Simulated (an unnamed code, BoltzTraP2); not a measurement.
## NaI: band edges, effective masses and transport

Wanted: the gap, valleys, effective masses and constant-relaxation-time transport of NaI.

Program: the unnamed code. Level of theory: DFT LDA, scalar-relativistic, plane waves, PAW. Results are calculated unless marked as measured.

**1. The structure**

Symmetry: I4_1/amd, No. 141, tetragonal system. Conventional cell: a = 4.429 Å, b = 4.429 Å, c = 16.728 Å, α = 90.00°, β = 90.00°, γ = 90.00°. Nearest to Na lie 4 I at 3.13 Å. Nearest to I lie 4 Na at 3.13 Å. Farther neighbours and most contacts between anions are not listed.

**2. A first look on a coarse mesh**

A coarse mesh with broad smearing shows cheaply whether there is a gap and how far the cell is from rest. The later settings follow from it.

Contents of input.yaml:

```yaml
crystal:
  lattice:
    - [-2.214514, 2.214514, 8.363772]
    - [2.214514, -2.214514, 8.363772]
    - [2.214514, 2.214514, -8.363772]
  atoms:
    - { symbol: Na, position: [0.25, 0.75, 0.5] }
    - { symbol: Na, position: [0.5, 0.5, 0.0] }
    - { symbol: I, position: [0.75, 0.25, 0.5] }
    - { symbol: I, position: [0.0, 0.0, 0.0] }
kpoints:
  mp_grid: { grid: [6, 6, 6] }
hamiltonian:
  xc: lda
scf:
  occupations: { method: gaussian, width: 0.1 }
output:
  forces: true
  stress: true
  eigenvalues: true
```

On the command line:

```
$ dft run input.yaml --threads 2 --pin off --max-ram 5120MiB --backend cpu --events-out ev --progress --plain --runs-dir out
```

Numbers of over 12 decimals in the logs are rounded to 6 here.

The program printed:

```text
basis.fft_grid_basis auto: the FFT boxes are laid along the combinations [[1, 0, 1], [0, 1, 1], [0, 0, 1]] of the cell's own vectors, 4.429, 4.429 and 8.931 Å long. The dense box has 30×30×60 points. Along the cell's own vectors, as sized, it would have 60×60×60, 4.00 times as many. Of the 16 symmetry operations that the crystal satisfies within crystal.symmetry.tolerance (time reversal apart; of a slab, those that k [...]
Engine: dft, x86_64-unknown-linux-gnu
Pseudopotentials: kind: paw
Pseudopotential: Na, paw, valence charge 9, recommended cutoff 420 eV (normal), Na.paw
Pseudopotential: I, paw, valence charge 17, recommended cutoff 420 eV (normal), I.paw
Functional definition: SPW92
  exchange = slater_x
  correlation = pw_c
Crystal: 4 atoms, lattice volume = 164.066 Å³
Basis set: ecut = 420 eV, 3275 PW (Γ), FFT grids on a1+a3, a2+a3, a3
Bands: 32, of which v1, the nominal top of the filled ones, is band 26 counted from 1 (25 counted from 0)
Symmetry: 16 space group operations
Space group: I41/amd (ITA 141), of the structure as read, at distance tolerance 5.5e-5 Å
k-points: 30 of 216
Non-local potential: Na, projectors of the file, l = 0: 3, l = 1: 2, l = 2: 1
Non-local potential: I, projectors of the file, l = 0: 2, l = 1: 2, l = 2: 2, l = 3: 2
PAW form: soft (Blöchl's): semilocal exchange-correlation on the pseudo side does not see the compensation charge
PAW frozen core: Na, regenerated for the run's functional, and the local potential with it (the file was generated under x = pbe(κ = 0.804, μ = 0.219515), c = pbe(β = 0.066725))
PAW frozen core: I, regenerated for the run's functional, and the local potential with it (the file was generated under x = pbe(κ = 0.804, μ = 0.219515), c = pbe(β = 0.066725))
PAW one-centre angular grid: Na, 110 points (default); XC on 64 Gauss nodes
PAW one-centre angular grid: I, 590 points (default); XC on 64 Gauss nodes
Initial density: superposition of atomic densities (neutral atoms: chi_scale 0, normalization atom), corrected by the library's trained network
Initial wavefunctions: pseudopotential atomic-orbital guess
Functional: x = slater, c = lda
SCF iter   1: F=—  HF=-17649.322910 eV  |F-HF|=—  |Δ(HF+E_count)|=         —  Δρ=4.89e-3  dr2=1.60e-2  ethr=1.77e-3  ⟨swp⟩=7.7  Hψ=4749  notcnv=0
preconditioner: auto → Resta (q_TF=auto, 2.253 Å⁻¹)  ε∞=2.5  [insulator: Δε(μ)=2.791 eV  Ē_g=9.399 eV  σ=0.100 eV  W_gap=1.00  n_scr=32 (ndim 8)  ℏωp=11.6 eV  f_vac=0.243  D(μ)=0.00/eV (n_scr^D=0)  ε∞_Penn≈2.5]
SCF iter   2: F=—  HF=-17649.313275 eV  |F-HF|=—  |Δ(HF+E_count)|=   9.64e-3  Δρ=1.85e-3  dr2=3.10e-3  ethr=3.07e-5  ⟨swp⟩=2.0  Hψ=1820  notcnv=0
SCF iter   3: F=—  HF=-17649.312877 eV  |F-HF|=—  |Δ(HF+E_count)|=   3.98e-4  Δρ=5.50e-4  dr2=3.88e-4  ethr=5.97e-6  ⟨swp⟩=2.8  Hψ=1817  notcnv=0
automatic band count: iteration 3 solves 31 bands in place of 32: the levels show a gap, and the empty bands left out lie too high to hold charge; the band table lists the bands solved (type scf.n_extra_bands for more)
SCF iter   4: F=—  HF=-17649.312895 eV  |F-HF|=—  |Δ(HF+E_count)|=   1.81e-5  Δρ=9.01e-5  dr2=3.04e-5  ethr=7.47e-7  ⟨swp⟩=2.0  Hψ=1617  notcnv=0
SCF iter   5: F=—  HF=-17649.312892 eV  |F-HF|=—  |Δ(HF+E_count)|=   2.54e-6  Δρ=2.84e-5  dr2=1.78e-6  ethr=5.84e-8  ⟨swp⟩=2.0  Hψ=1154  notcnv=0
SCF iter   6: F=-17649.312893 eV  HF=-17649.312893 eV  |F-HF|=2.97e-8  |Δ(HF+E_count)|=   1.09e-6  Δρ=5.12e-6  dr2=7.31e-8  ethr=1.92e-10  ⟨swp⟩=7.5  Hψ=4718  notcnv=0
SCF 1 converged in 6 iterations: F = -17649.312893 eV  dr2 = 7.31e-8
  greatest PAW one-centre occupation: 1.000 electrons in one spin orbital (limit 2), on the I atom at site 3 (counted from 0), in its partial waves of l = 2
SCF converged after 6 iterations
Free energy (F): -17649.312893 eV
Harris-Foulkes:  -17649.312893 eV  (|F-HF|=2.97e-8)
Internal energy: -17649.312893 eV  (E = F + TS)
E sigma→0 (E₀):  -17649.312893 eV
Fermi energy:    2.835330 eV
--- Per-component energies (eV) ---
  E_band       = -1314.559244
  E_kinetic    = 620.367601
  E_local      = -7410.056722  (includes V_loc(G=0)·N_el)
  E_nonlocal   = 62.655052
  E_hartree    = 3345.491713
  E_xc         = -330.230986
  E_vxc        = -355.787500  (∫ρ·V_xc dr)
  E_paw        = -9810.678431  (= ΣΔE_a)
  E_vpaw       = -922.710239  (= ΣTr[D̂ρ^β])
  E_aug_tail   = 0.000076  (compensation charges beyond the density's cutoff)
  E_ewald      = -4128.705407
  E_core_change = 1.844210  (= ΣΔE_core)
  E_smearing   = -0.000000  (= −TS)
  E_closure    = -0.000000  (closes the sum)
  Σ components = -17649.312893   (vs F -17649.312893, Δ=0.00e0)
--- Forces (eV/Å), atoms counted from 1 ---
  atom   1  Na     0.00000000    -0.00000000     0.00000000
  atom   2  Na    -0.00000000    -0.00000000     0.00000000
  atom   3  I      0.00000000     0.00000000     0.00000000
  atom   4  I      0.00000000     0.00000000     0.00000000
  max |Σ_I F_I| component: 6.78e-20 eV/Å
--- Stress (GPa, compression-positive) ---
       -1.715733       0.000000       0.000000
        0.000000      -1.715733       0.000000
        0.000000       0.000000      -0.741276
  P = ⅓ Tr σ = -1.3909 GPa (-13.909 kbar)
--- Band table (eV; the first three rows and the last of 30) ---
  k-point 0: bands = [... 22 lower, 1.0791, 1.1016, 1.1016, 1.3941, 4.2306, 5.9142, 7.2555, 7.6307, ... 1 higher]
  k-point 1: bands = [... 22 lower, 0.5829, 0.6771, 0.7329, 1.4351, 5.3263, 7.0323, 7.1289, 8.4537, ... 1 higher]
  k-point 2: bands = [... 22 lower, 0.0624, 0.0778, 0.6940, 1.4089, 6.1518, 6.3360, 6.8270, 7.9267, ... 1 higher]
  k-point 29: bands = [... 22 lower, 0.9870, 0.9870, 1.2005, 1.2005, 5.1932, 5.1932, 7.5863, 7.5863, ... 1 higher]
```

Wall time 2.6 s (2 threads of Intel Xeon 6975P-C (Granite Rapids), shared host); peak memory 0.49 GiB; 4.3 s of CPU time.

The column dr2 measures how far the density is from self-consistency, as an energy; F and HF (Harris–Foulkes) agree once it is small.

This step gave:

```
free energy                         : -17649.3129 eV
pressure                            : -1.391 GPa
energy per atom                     : -4412.3282 eV
volume per atom                     : 41.02 Å³
VBM k                               : 0, 0, 0.1667
CBM k                               : 0, 0, 0
gap on the ground-state mesh        : 2.796 eV
direct gap on the ground-state mesh : 2.837 eV
```

The cell starts stretched (-1.4 GPa), and the mesh shows a gap of 2.80 eV.

**3. Relaxing the structure, k-mesh 8×8×8**

Gaps and masses hang on the geometry, which is therefore relaxed at this level first.

input.yaml, the sections that differ from step 2:

```yaml
kpoints:
  mp_grid: { grid: [8, 8, 8] }
scf:
  occupations: { method: gaussian, width: 0.02 }
output:
  forces: true
  stress: true
  eigenvalues: true
  write_density: true
  write_potential: true
  elf: true
  volumetric_format: npy
relax:
  adjacent_minimum: "off"
  f_tol: 0.005
  max_steps: 80
  cell: { stress_tol: 0.05 }
# crystal, hamiltonian: as in step 2
```

The program printed:

```text
[...]
Crystal: 4 atoms, lattice volume = 164.066 Å³
Basis set: ecut = 420 eV, 3275 PW (Γ), FFT grids on a1−a2, a2, a1+a3
Bands: 32, of which v1, the nominal top of the filled ones, is band 26 counted from 1 (25 counted from 0)
Symmetry: 16 space group operations
[...]
k-points: 59 of 512
[...]
SCF iter   1: F=—  HF=-17649.323424 eV  |F-HF|=—  |Δ(HF+E_count)|=         —  Δρ=4.86e-3  dr2=1.58e-2  ethr=1.77e-3  ⟨swp⟩=8.3  Hψ=8834  notcnv=0  defer=1
[...]
SCF iter   6: F=-17649.313304 eV  HF=-17649.313304 eV  |F-HF|=9.17e-9  |Δ(HF+E_count)|=   1.16e-6  Δρ=5.32e-6  dr2=7.80e-8  ethr=1.92e-10  ⟨swp⟩=13.1  Hψ=14340  notcnv=0
SCF 1 converged in 6 iterations: F = -17649.313304 eV  dr2 = 7.80e-8
[...]
relax step   1: F+E_penalty+E_count = -17649.31330436 eV  Δ(F+E_penalty+E_count) = +0.000e0 eV  max|allowed force component| = 3.049e-19 eV/Å  Δτ_max = 0.0000 Å  P = -1.393 GPa  Ω = 164.066 Å³  (6 SCF iters, dr2 threshold 1.00e-7 eV, accepted)
Crystal: 4 atoms, lattice volume = 154.429 Å³
Basis set: ecut = 420 eV, 3003 PW (Γ), FFT grids on a1−a2, a2, a1+a3
[...]
iter 1 solved again at ethr=2.26e-5 eV; its pass at ethr=3.10e-3 eV (dr2=1.17e-2 eV) is discarded
[...]
SCF iter   5: F=-17649.379481 eV  HF=-17649.379481 eV  |F-HF|=2.07e-7  |Δ(HF+E_count)|=   8.81e-7  Δρ=1.25e-5  dr2=2.69e-7  ethr=7.69e-10  ⟨swp⟩=10.2  Hψ=15042  notcnv=0
SCF 2 converged in 5 iterations: F = -17649.379481 eV  dr2 = 2.69e-7
relax step   2: F+E_penalty+E_count = -17649.37948142 eV  Δ(F+E_penalty+E_count) = -6.618e-2 eV  max|allowed force component| = 7.522e-19 eV/Å  Δτ_max = 0.0000 Å  P = -0.852 GPa  Ω = 154.429 Å³  energy of the carried Pulay correction = +9.320e-4 eV  (5 SCF iters, dr2 threshold 4.00e-7 eV, accepted)
Crystal: 4 atoms, lattice volume = 140.661 Å³
Basis set: ecut = 420 eV, 2721 PW (Γ), FFT grids on a1−a2, a2, a1+a3
[...]
SCF iter   6: F=-17649.423359 eV  HF=-17649.423359 eV  |F-HF|=2.80e-8  |Δ(HF+E_count)|=   2.82e-7  Δρ=4.53e-6  dr2=3.31e-8  ethr=7.69e-10  ⟨swp⟩=11.8  Hψ=13972  notcnv=0
SCF 3 converged in 6 iterations: F = -17649.423359 eV  dr2 = 3.31e-8
relax step   3: F+E_penalty+E_count = -17649.42335910 eV  Δ(F+E_penalty+E_count) = -4.388e-2 eV  max|allowed force component| = 1.748e-18 eV/Å  Δτ_max = 0.0000 Å  P = +0.105 GPa  Ω = 140.661 Å³  energy of the carried Pulay correction = +2.366e-3 eV  (6 SCF iters, dr2 threshold 4.00e-7 eV, accepted)
[...]
relax step   4: F+E_penalty+E_count = -17649.43533302 eV  Δ(F+E_penalty+E_count) = -1.197e-2 eV  max|allowed force component| = 1.735e-18 eV/Å  Δτ_max = 0.0000 Å  P = +0.301 GPa  Ω = 135.588 Å³  energy of the carried Pulay correction = +2.928e-3 eV  (5 SCF iters, dr2 threshold 4.00e-7 eV, accepted)
[...]
relax step   5: F+E_penalty+E_count = -17649.44392585 eV  Δ(F+E_penalty+E_count) = -8.593e-3 eV  max|allowed force component| = 1.762e-18 eV/Å  Δτ_max = 0.0000 Å  P = +0.013 GPa  Ω = 134.187 Å³  energy of the carried Pulay correction = +3.087e-3 eV  (5 SCF iters, dr2 threshold 4.00e-7 eV, accepted)
[...]
relax step   6: F+E_penalty+E_count = -17649.44406628 eV  Δ(F+E_penalty+E_count) = -1.404e-4 eV  max|allowed force component| = 1.952e-18 eV/Å  Δτ_max = 0.0000 Å  P = +0.011 GPa  Ω = 133.711 Å³  energy of the carried Pulay correction = +3.141e-3 eV  (7 SCF iters, accepted)
[...]
SCF iter   5: F=-17649.441516 eV  HF=-17649.441516 eV  |F-HF|=1.82e-11  |Δ(HF+E_count)|=  1.24e-10  Δρ=8.98e-8  dr2=1.56e-11  ethr=1.00e-12  ⟨swp⟩=8.1  Hψ=9749  notcnv=0
SCF 7 converged in 5 iterations: F = -17649.441516 eV  dr2 = 1.56e-11
relax step   7: F+E_penalty+E_count = -17649.44151640 eV  Δ(F+E_penalty+E_count) = +2.550e-3 eV  max|allowed force component| = 1.247e-18 eV/Å  Δτ_max = 0.0000 Å  P = +0.005 GPa  Ω = 133.711 Å³  stress off target by 7.98e-3 GPa  SCF on the basis re-selected at this cell (its energy is not comparable with the rows above)  (5 SCF iters)
basis re-selected at this cell: Δ(F+E_penalty+E_count) = +2.550e-3 eV, ΔP = -0.006 GPa vs the last step (what re-selecting the basis moved, of the pressure what is left beyond the Pulay correction that the steps carried, after the strain that the cell walked since its last selection, with what the two solves' SCF thresholds leave and, on support functions, any second-order correction that the steps lacked; it is no measure of the basis error at this ecutwfc). The dense FFT grid was sized anew with the basis: this SCF ran on 45×54×30 points, the steps before it on 45×60×30, so part of this shift can come from that change (see relax.cell in the input reference). [rest of the remark cut]
SCF converged after 5 iterations
Free energy (F): -17649.441516 eV
[...]
Internal energy: -17649.441516 eV  (E = F + TS)
E sigma→0 (E₀):  -17649.441516 eV
Fermi energy:    4.809397 eV
[...]
--- Stress (GPa, compression-positive) ---
        0.007983      -0.000000      -0.000000
       -0.000000       0.007983      -0.000000
       -0.000000      -0.000000      -0.001392
  P = ⅓ Tr σ = 0.0049 GPa (0.049 kbar)
--- Band table (eV; the first three rows and the last of 59) ---
  k-point 0: bands = [... 22 lower, 2.6774, 2.7449, 2.7449, 3.5320, 6.0563, 7.9661, 8.7301, 9.2430, ... 2 higher]
  k-point 1: bands = [... 22 lower, 2.3329, 2.3522, 2.4765, 3.5623, 6.8770, 8.6954, 9.0209, 9.8411, ... 2 higher]
  k-point 2: bands = [... 22 lower, 1.7707, 1.7850, 2.0617, 3.4969, 8.1542, 8.7963, 8.8879, 9.9428, ... 2 higher]
  k-point 58: bands = [... 22 lower, 2.4607, 2.4607, 2.9978, 2.9978, 7.2581, 7.2581, 9.2563, 9.2563, ... 2 higher]
--- Relaxed structure (6 steps of the walk, 6 accepted, 1 SCFs on fresh bases) ---
  F+E_penalty+E_count = -17649.44151640 eV   max|allowed force component| = 1.247e-18 eV/Å   (the final SCF, on the basis selected at the relaxed cell)
  cell:  # Å, volume = 133.7108 Å³
    - [-2.150612, 2.150612, 7.227406]
    - [2.150612, -2.150612, 7.227406]
    - [2.150612, 2.150612, -7.227406]
  atoms:
    - { symbol: Na, position: [0.250000, 0.750000, 0.500000] }
    - { symbol: Na, position: [0.500000, 0.500000, 0] }
    - { symbol: I, position: [0.750000, 0.250000, 0.500000] }
    - { symbol: I, position: [0, 0, 0] }
```

The job ended after 28 s (2 threads; peak memory 0.63 GiB).

The steps of the relaxation:

```tsv
step	energy less that of the first step (eV)	largest force component (eV/Å)	pressure (GPa)	volume (Å³)
1	0.0000	0.0000	-1.39	164.07
2	-0.0662	0.0000	-0.85	154.43
3	-0.1101	0.0000	0.11	140.66
4	-0.1220	0.0000	0.30	135.59
5	-0.1306	0.0000	0.01	134.19
6	-0.1308	0.0000	0.01	133.71
7*	-0.1282	0.0000	0.00	133.71
```

Relaxation steps marked * repeat the geometry before them on a plane-wave basis chosen anew for their cell, so energy and pressure can jump there.

Forces are held to the 16 operations that the run works with; a distortion that breaks them can't arise in this run.

```tsv
cell as run	before	after	change
a (Å)	8.931	7.841	-12.2 %
b (Å)	8.931	7.841	-12.2 %
c (Å)	8.931	7.841	-12.2 %
α (°)	151.29	148.16	-2.1 %
β (°)	151.29	148.16	-2.1 %
γ (°)	41.06	45.64	+11.2 %
volume (Å³/atom)	41.02	33.43	-18.5 %
```

The relaxed structure:

```xyz
4
Lattice="-2.1506 2.1506 7.2274 2.1506 -2.1506 7.2274 2.1506 2.1506 -7.2274" Properties=species:S:1:pos:R:3 pbc="T T T"
Na    2.1506    0.0000    3.6137
Na    0.0000    0.0000    7.2274
I     0.0000    2.1506    3.6137
I     0.0000    0.0000    0.0000
```

Numbers from this step:

```
free energy                         : -17649.4415 eV
pressure                            : 0.004858 GPa
energy per atom                     : -4412.3604 eV
volume per atom                     : 33.43 Å³
VBM k                               : 0, 0, 0.125
gap on the ground-state mesh        : 2.494 eV
direct gap on the ground-state mesh : 2.524 eV
```

Electrostatic potential energy in the ab plane of the cell as run, not the conventional one, at fractional z = 0.000, with atoms of Na and I within 0.2 Å of it. With pseudopotentials it is smooth inside the atoms' cores, unlike the true potential.

Values in eV, 12 rows by 16 columns, each cell a mean:
```
  5  -1 -11   5   9   9   8   7   6   6   8   9   9   7  -3  -7
 -9 -12 -14  -1   7   8   8   8   7   7   7   8   9   9   8   2
  7   3   1   3   6   7   8   8   8   8   8   8   8   9   9   9
  9   9   8   7   5   4   4   5   7   8   8   8   8   8   8   8
  8   8   8   8   6   1 -10  -9   0   6   8   8   8   8   7   7
  6   7   8   8   7   4 -10 -17 -16  -4   5   7   8   8   7   6
  6   6   7   8   8   7   3 -10 -17 -16  -1   6   8   8   8   7
  8   7   7   8   8   8   7   5  -1  -6  -1   4   7   8   9   8
  9   9   8   8   8   8   8   8   7   6   5   5   6   7   8   9
  8   9   9   9   8   8   8   8   8   8   8   7   3  -3  -3   3
 -7   5   9   9   8   8   7   7   8   8   9   8   4 -11 -12  -9
  3 -10   3   9   9   8   7   6   6   7   8   9   8  -2 -10   8
```
Columns run along a (7.8 Å; values clipped at the 3rd and 97th percentile), rows up along b (7.8 Å). Atoms in or near the plane, at fractional coordinates: Na at (0.50, 0.50), I at (0.00, 0.00).

Valence density in the ab plane of the cell as run, not the conventional one, at fractional z = 0.000, with atoms of Na and I within 0.2 Å of it. It is the smooth field of the valence electrons, not physical close to the nuclei.

Values in e/Å³, 12 rows by 16 columns, each cell a mean:
```
12  7  1  0  0  0  0  0  0  0  0  0  0  0  1  4
 1  2  1  0  0  0  0  0  0  0  0  0  0  0  0  0
 0  0  0  0  0  0  0  0  0  0  0  0  0  0  0  0
 0  0  0  0  0  0  0  0  0  0  0  0  0  0  0  0
 0  0  0  0  0  0  1  2  0  0  0  0  0  0  0  0
 0  0  0  0  0  0  2 13 10  1  0  0  0  0  0  0
 0  0  0  0  0  0  0  3 11  5  0  0  0  0  0  0
 0  0  0  0  0  0  0  0  0  1  0  0  0  0  0  0
 0  0  0  0  0  0  0  0  0  0  0  0  0  0  0  0
 0  0  0  0  0  0  0  0  0  0  0  0  0  0  0  0
 1  0  0  0  0  0  0  0  0  0  0  0  0  1  3  3
11  2  0  0  0  0  0  0  0  0  0  0  0  0  3 13
```
Columns run along a (7.8 Å), rows up along b (7.8 Å). Atoms in or near the plane, at fractional coordinates: Na at (0.50, 0.50), I at (0.00, 0.00).

ELF in the ab plane of the cell as run, not the conventional one, at fractional z = 0.000, with atoms of Na and I within 0.2 Å of it. It is the smooth field of the valence electrons, not physical close to the nuclei.

Ten even steps from '0' (0.01) to '9' (0.77), each cell a mean:
```
4368961037888741038974
5358984014788752004897
8778997201577653101489
9988998410245532100148
7999997410012221000003
2589984200000110001100
0136751000000000012321
2101320023100000123554
6410000157630000125677
8741000057674000025788
8874100037447300014788
8876310004746610002478
8876410000477730000147
5665310000035520011013
2443210000001100244201
0111110000000001478741
2000001111100025899986
7300001234310037999999
9840001356641016998888
8984001467774103898756
4798301468887411599733
4489720258888620279853
```
Columns run along a (7.8 Å), rows up along b (7.8 Å). Atoms in or near the plane, at fractional coordinates: Na at (0.50, 0.50), I at (0.00, 0.00).

**4. Relaxation, k-mesh 10×10×10**

This relaxation starts from the cell in which the run before ended, with a plane-wave basis chosen for that cell.

input.yaml, the sections that differ from step 3:

```yaml
crystal:
  lattice:
    - [-2.1506117062, 2.1506117062, 7.2274055274]
    - [2.1506117062, -2.1506117062, 7.2274055274]
    - [2.1506117062, 2.1506117062, -7.2274055274]
  atoms:
    - { symbol: Na, position: [0.25, 0.75, 0.5] }
    - { symbol: Na, position: [0.5, 0.5, 0.0] }
    - { symbol: I, position: [0.75, 0.25, 0.5] }
    - { symbol: I, position: [0.0, 0.0, 0.0] }
kpoints:
  mp_grid: { grid: [10, 10, 10] }
output:
  forces: true
  stress: true
  eigenvalues: true
# hamiltonian, scf, relax: as in step 3
```

The program printed:

```text
[...]
Crystal: 4 atoms, lattice volume = 133.711 Å³
Basis set: ecut = 420 eV, 2585 PW (Γ), FFT grids on a1+a3, a2+a3, a3
Bands: 32, of which v1, the nominal top of the filled ones, is band 26 counted from 1 (25 counted from 0)
Symmetry: 16 space group operations
[...]
k-points: 102 of 1000
[...]
cell:  # Å, volume = 133.7108 Å³
    - [-2.1506117062, 2.1506117062, 7.2274055274]
    - [2.1506117062, -2.1506117062, 7.2274055274]
    - [2.1506117062, 2.1506117062, -7.2274055274]
  atoms:
    - { symbol: Na, position: [0.250000, 0.750000, 0.500000] }
    - { symbol: Na, position: [0.500000, 0.500000, 0.0] }
    - { symbol: I, position: [0.750000, 0.250000, 0.500000] }
    - { symbol: I, position: [0.0, 0.0, 0.0] }
[key lines of the parts left out:]
SCF converged after 5 iterations
Free energy (F): -17649.441546 eV
Fermi energy:    4.807298 eV
P = ⅓ Tr σ = 0.0047 GPa (0.047 kbar)
```

Wall time 11 s (2 threads); peak memory 0.66 GiB.

Little changed from the start: no atom moved by 0.005 Å and no cell edge by 0.1 %.

This step gave:

```yaml
pressure: 0.004688 GPa
vbm_k: 0, 0, 0.1
gap_on_the_ground_state_mesh: 2.498 eV
```

Between step 3 and this run (k-mesh 10×10×10) the value for the gap on the ground-state mesh moves from 2.49 eV to 2.50 eV.

(Part 1 of 3 ends here.)

[Launcher and loader lines and one remark on files are left out of these logs.]

[Logs are printed without paths, hosts, clocks, repeated set-up lines and the standing remarks that a program may print on its own settings, such as how far it seeks lower states.]

[Hosts, paths, dates, database ids (printed as entryN), source tags and the programs' standing remarks are cut or masked in the printed files.]
